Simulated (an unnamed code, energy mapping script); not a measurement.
# NaVS2: J from the energies of magnetic orders, part 3 of 3

How strongly do the moments of NaVS2 couple under PBE+U with a computed U? The plan is to run several orders and fit a Heisenberg model.

PBE with U on V d by linear response, ortho-atomic projectors; plane waves, U on orthogonalised atomic orbitals unless named otherwise, collinear spin, no spin–orbit coupling.

So far. Step 10 (Order 7: parallel, cell D of 8 atoms): The run ends ferromagnetic. For each magnetic atom its energy differs from the parallel run of the first cell by 0.01 meV, an error that one common reference would have brought in. Step 11 (Compensated +− start in cell D (8 atoms)): The run ends antiferromagnetic, 8.69 meV a magnetic atom above the parallel order of its cell.

### 12. Parallel start in cell E (12 atoms)

Level of this step: PBE with U = 5.43 eV on V d, ortho-atomic projectors (unnamed code).

The parallel order again, as the reference for this cell.

Contents of input.yaml:

```yaml
crystal:
  lattice:
    - [1.79930101, -3.116480768, 0.0]
    - [-3.59860202, 0.0, 0.0]
    - [0.0, -1.0e-09, -19.383164094]
  atoms:
    - { symbol: Na, position: [0.666666667, 0.333333333, 0.166666667] }
    - { symbol: Na, position: [0.333333333, 0.666666667, 0.833333333] }
    - { symbol: Na, position: [0.0, 0.0, 0.5] }
    - { symbol: V, position: [0.666666667, 0.333333333, 0.666666667], spin: 2.0 }
    - { symbol: V, position: [0.333333333, 0.666666667, 0.333333333], spin: 2.0 }
    - { symbol: V, position: [0.0, 0.0, 0.0], spin: 2.0 }
    - { symbol: S, position: [0.666666667, 0.333333333, 0.402287797] }
    - { symbol: S, position: [0.333333333, 0.666666667, 0.068954463] }
    - { symbol: S, position: [0.0, 0.0, 0.73562113] }
    - { symbol: S, position: [0.666666667, 0.333333333, 0.931045537] }
    - { symbol: S, position: [0.333333333, 0.666666667, 0.597712203] }
    - { symbol: S, position: [0.0, 0.0, 0.26437887] }
magnetization:
  spin_polarized: true
kpoints:
  mp_grid: { grid: [8, 8, 2] }
hamiltonian:
  xc: pbe
  hubbard:
    sites:
      - { species: V, l: d, u_eff: 5.43 }
      - { site: 3, l: d, u_eff: 5.43, starting_ns: [{ spin: up, occupation_matrix: v2_major }, { spin: down, occupation_matrix: v2_minor }] }
      - { site: 4, l: d, u_eff: 5.43, starting_ns: [{ spin: up, occupation_matrix: v2_major }, { spin: down, occupation_matrix: v2_minor }] }
      - { site: 5, l: d, u_eff: 5.43, starting_ns: [{ spin: up, occupation_matrix: v2_major }, { spin: down, occupation_matrix: v2_minor }] }
    projectors: ortho-atomic
    occupation_matrices:
      v2_major:
        matrix:
          - [0.072, 0.0, 0.0, 0.0, 0.0]
          - [0.0, 0.661, 0.0, 0.0, 0.305]
          - [0.0, 0.0, 0.661, 0.305, 0.0]
          - [0.0, 0.0, 0.305, 0.709, 0.0]
          - [0.0, 0.305, 0.0, 0.0, 0.709]
      v2_minor:
        matrix:
          - [0.051, 0.0, 0.0, 0.0, 0.0]
          - [0.0, 0.167, 0.0, 0.0, -0.088]
          - [0.0, 0.0, 0.167, -0.088, 0.0]
          - [0.0, 0.0, -0.088, 0.107, 0.0]
          - [0.0, -0.088, 0.0, 0.0, 0.107]
scf:
  occupations: { method: fermi_dirac, width: 0.05 }
output:
  eigenvalues: true
```

Run with:

```bash
$ dft run input.yaml --threads 4 --pin off --max-ram 8192MiB --backend cpu --events-out ev --progress --plain --runs-dir out
```

Numbers of over 12 decimals in the logs are rounded to 6 here.

The program printed:

```text
[...]
Crystal: 12 atoms, lattice volume = 217.382 Å³
Basis set: ecut = 420 eV, 4181 PW (Γ)
Bands: 66, of which v1, the nominal top of the filled ones, is band 51 counted from 1 (50 counted from 0)
Symmetry: 36 space group operations
[...]
k-points: 20 of 128
[...]
Starting moments: Σ|m| = 6 μB on 3 of 12 sites
[...]
k-point 0 ↑: bands = [... 47 lower, 6.6915, 7.0876, 7.0876, 7.0876, 7.0876, 7.1488, 7.1488, 9.2558, ... 11 higher]
  k-point 1 ↑: bands = [... 47 lower, 6.3265, 7.0675, 7.0675, 7.1283, 7.1283, 7.1283, 7.1283, 9.3358, ... 11 higher]
  k-point 2 ↑: bands = [... 47 lower, 6.4525, 6.4642, 6.5047, 6.8233, 7.0245, 7.0315, 7.0872, 9.3376, ... 11 higher]
  k-point 19 ↓: bands = [... 47 lower, 5.4667, 10.3859, 10.3859, 10.4614, 10.8011, 10.9322, 10.9322, 11.3512, ... 11 higher]
Occupation matrices written to <dir>
[key lines of the parts left out:]
SCF converged after 15 iterations
Magnetization: 6.0000 μB (54.0000 up, 48.0000 down)
Free energy (F): -18611.247492 eV
Fermi energy:    8.091042 eV
```

The job ended after 27 s (4 threads of Arm Neoverse N1, shared host; peak memory 1 GiB; 1.8 min of CPU time).

The run ends ferromagnetic. For each magnetic atom its energy differs from the parallel run of the first cell by -0.05 meV, an error that one common reference would have brought in.

### 13. Run 10 (uncompensated ++−; cell E, 12 atoms)

This order reverses 0 of the 6 neighbours at 3.60 Å, 0 of the 6 neighbours at 6.23 Å and 4 of the 6 neighbours at 6.79 Å, counted for an average magnetic atom.

Changes to input.yaml since step 12:

```diff
@@ -11,3 +11,3 @@
     - { symbol: V, position: [0.333333333, 0.666666667, 0.333333333], spin: 2.0 }
-    - { symbol: V, position: [0.0, 0.0, 0.0], spin: 2.0 }
+    - { symbol: V, position: [0.0, 0.0, 0.0], spin: -2.0 }
     - { symbol: S, position: [0.666666667, 0.333333333, 0.402287797] }
@@ -29,3 +29,3 @@
       - { site: 4, l: d, u_eff: 5.43, starting_ns: [{ spin: up, occupation_matrix: v2_major }, { spin: down, occupation_matrix: v2_minor }] }
-      - { site: 5, l: d, u_eff: 5.43, starting_ns: [{ spin: up, occupation_matrix: v2_major }, { spin: down, occupation_matrix: v2_minor }] }
+      - { site: 5, l: d, u_eff: 5.43, starting_ns: [{ spin: up, occupation_matrix: v2_minor }, { spin: down, occupation_matrix: v2_major }] }
     projectors: ortho-atomic
```

The program printed:

```text
[...]
Crystal: 12 atoms, lattice volume = 217.382 Å³
Basis set: ecut = 420 eV, 4181 PW (Γ)
Bands: 66, of which v1, the nominal top of the filled ones, is band 51 counted from 1 (50 counted from 0)
Symmetry: 12 space group operations
[...]
k-points: 20 of 128
[...]
Starting moments: Σ|m| = 6 μB on 3 of 12 sites
[...]
k-point 0 ↑: bands = [... 47 lower, 7.0272, 7.0875, 7.0875, 7.1363, 7.1363, 9.3083, 9.4267, 10.2915, ... 11 higher]
  k-point 1 ↑: bands = [... 47 lower, 7.0228, 7.1001, 7.1001, 7.1281, 7.1281, 9.3348, 9.4126, 10.2924, ... 11 higher]
  k-point 2 ↑: bands = [... 47 lower, 6.4898, 6.7855, 6.7932, 7.0278, 7.0699, 9.3950, 9.5274, 9.7235, ... 11 higher]
  k-point 19 ↓: bands = [... 47 lower, 5.4498, 5.6613, 5.7711, 9.2611, 9.4268, 9.8521, 10.3930, 10.4396, ... 11 higher]
Occupation matrices written to <dir>
[key lines of the parts left out:]
SCF converged after 13 iterations
Magnetization: 2.0000 μB (52.0000 up, 50.0000 down)
Free energy (F): -18611.248084 eV
Fermi energy:    8.103066 eV
```

Run time: 19 s. Hardware: 4 threads; peak memory 1 GiB; 75 s of CPU time.

The run ends ferrimagnetic, 0.20 meV a magnetic atom below the parallel order of its cell.

### 14. The fit

Each energy difference is a sum of couplings weighted by the pairs that the order reverses. A few near shells are fitted to the differences by least squares. Energies are those extrapolated to zero occupation width, not the free energies F.

Energies from the parallel order of the same cell:

```tsv
order	atoms	energy (meV a magnetic atom)	moments (μB)	moments kept as typed	opposed neighbours at 3.60, 6.23, 6.79 Å
parallel in cell A	8	0.00	1.91	yes	0, 0, 0
compensated +− in cell A	8	9.03	1.86	yes	4, 4, 4
parallel in cell B	12	0.00	1.91	yes	0, 0, 0
uncompensated ++− in cell B	12	6.04	1.86 to 1.88	yes	4, 0, 2.67
parallel in cell C	8	0.00	1.91	yes	0, 0, 0
compensated +− in cell C	8	-0.30	1.91	yes	0, 0, 6
parallel in cell D	8	0.00	1.91	yes	0, 0, 0
compensated +− in cell D	8	8.69	1.87	yes	4, 4, 2
parallel in cell E	12	0.00	1.91	yes	0, 0, 0
uncompensated ++− in cell E	12	-0.20	1.91	yes	0, 0, 4
```

Couplings from the energies, with E = −Σ J e·e over ordered pairs:

```tsv
pair	distance (Å)	neighbours	J (meV)
V–V	3.60	6	0.772
V–V	6.23	6	0.354
V–V	6.79	6	0.00265
V–V	7.68	6	-0.0273
```

These orders cannot tell some unfitted shells from fitted ones: the value at 3.60 Å holds J(3.60) + J(7.20), the value at 6.23 Å holds J(6.23) − J(7.20) and the value at 6.79 Å holds J(6.79) + 2 J(8.48); other unfitted shells add to the values wholly or in part. No temperature is drawn.

The script's first fit left out a shell that the energies need; these couplings were computed anew from the same energies.

### 15. Comparison

The first set of orders, under PBE+U (3.2 eV), took 20 min of CPU time summed over its finished orders (seed run apart), these 23 min, beside 27 min for the response run.

```tsv
quantity	this set	first set
J at 3.60 Å, meV	0.772	0.306
J at 6.23 Å, meV	0.354	0.190
J at 6.79 Å, meV	0.00265	-0.00112
J at 7.68 Å, meV	-0.0273	-0.0155
```

The coupling that led in the first set goes from 0.306 to 0.772 meV.

### 16. Outcome

```
lowest order tried                                            : compensated +− in cell C
largest fitted value (a combination of shells), V–V at 3.60 Å : 0.772 meV
```

In words: Of the orders tried, NaVS2 prefers the order “compensated +− in cell C” under PBE+U (5.43 eV, computed), with 0 of 6 neighbours at 3.60 Å, 0 of 6 neighbours at 6.23 Å and 6 of 6 neighbours at 6.79 Å opposed. The margin is only 0.30 meV a magnetic atom, within reach of the numerical errors of such runs. The next opposed order lies only 0.10 meV higher, so the two are not resolved. The coupling at 3.60 Å is 2.5 times that of the first set, at 2.5 times the CPU time. The largest fitted value is 0.77 meV, at 3.60 Å. It is a combination of shells that these orders cannot split, so neither its size nor its sign can be laid on that pair alone. The orders also reverse pairs at 7.20 and 8.48 Å, which are not fitted, so the fitted values hold their part too. The 5 differences hold only 4 independent equations for a pair model, so the fit of 4 couplings has none to spare and its small miss tests the pair form alone. In the fitted orders moments change by up to 2.6 % against the parallel run of the same cell, so their size stays put. With a near shell that the orders cannot separate, no temperature is given.

[Logs and program files are shortened in this print: banners, set-up blocks, solver, clock and traceback lines can be left out without a mark of their own.]

[Logs are printed without paths, hosts, clocks, repeated set-up lines and the standing remarks that a program may print on its own settings, such as how far it seeks lower states.]

[Hosts, paths, dates, database ids (printed as entryN), source tags and the programs' standing remarks are cut or masked in the printed files.]

[Where a cell is said to come from a database of computed structures, the database is the Materials Project.]
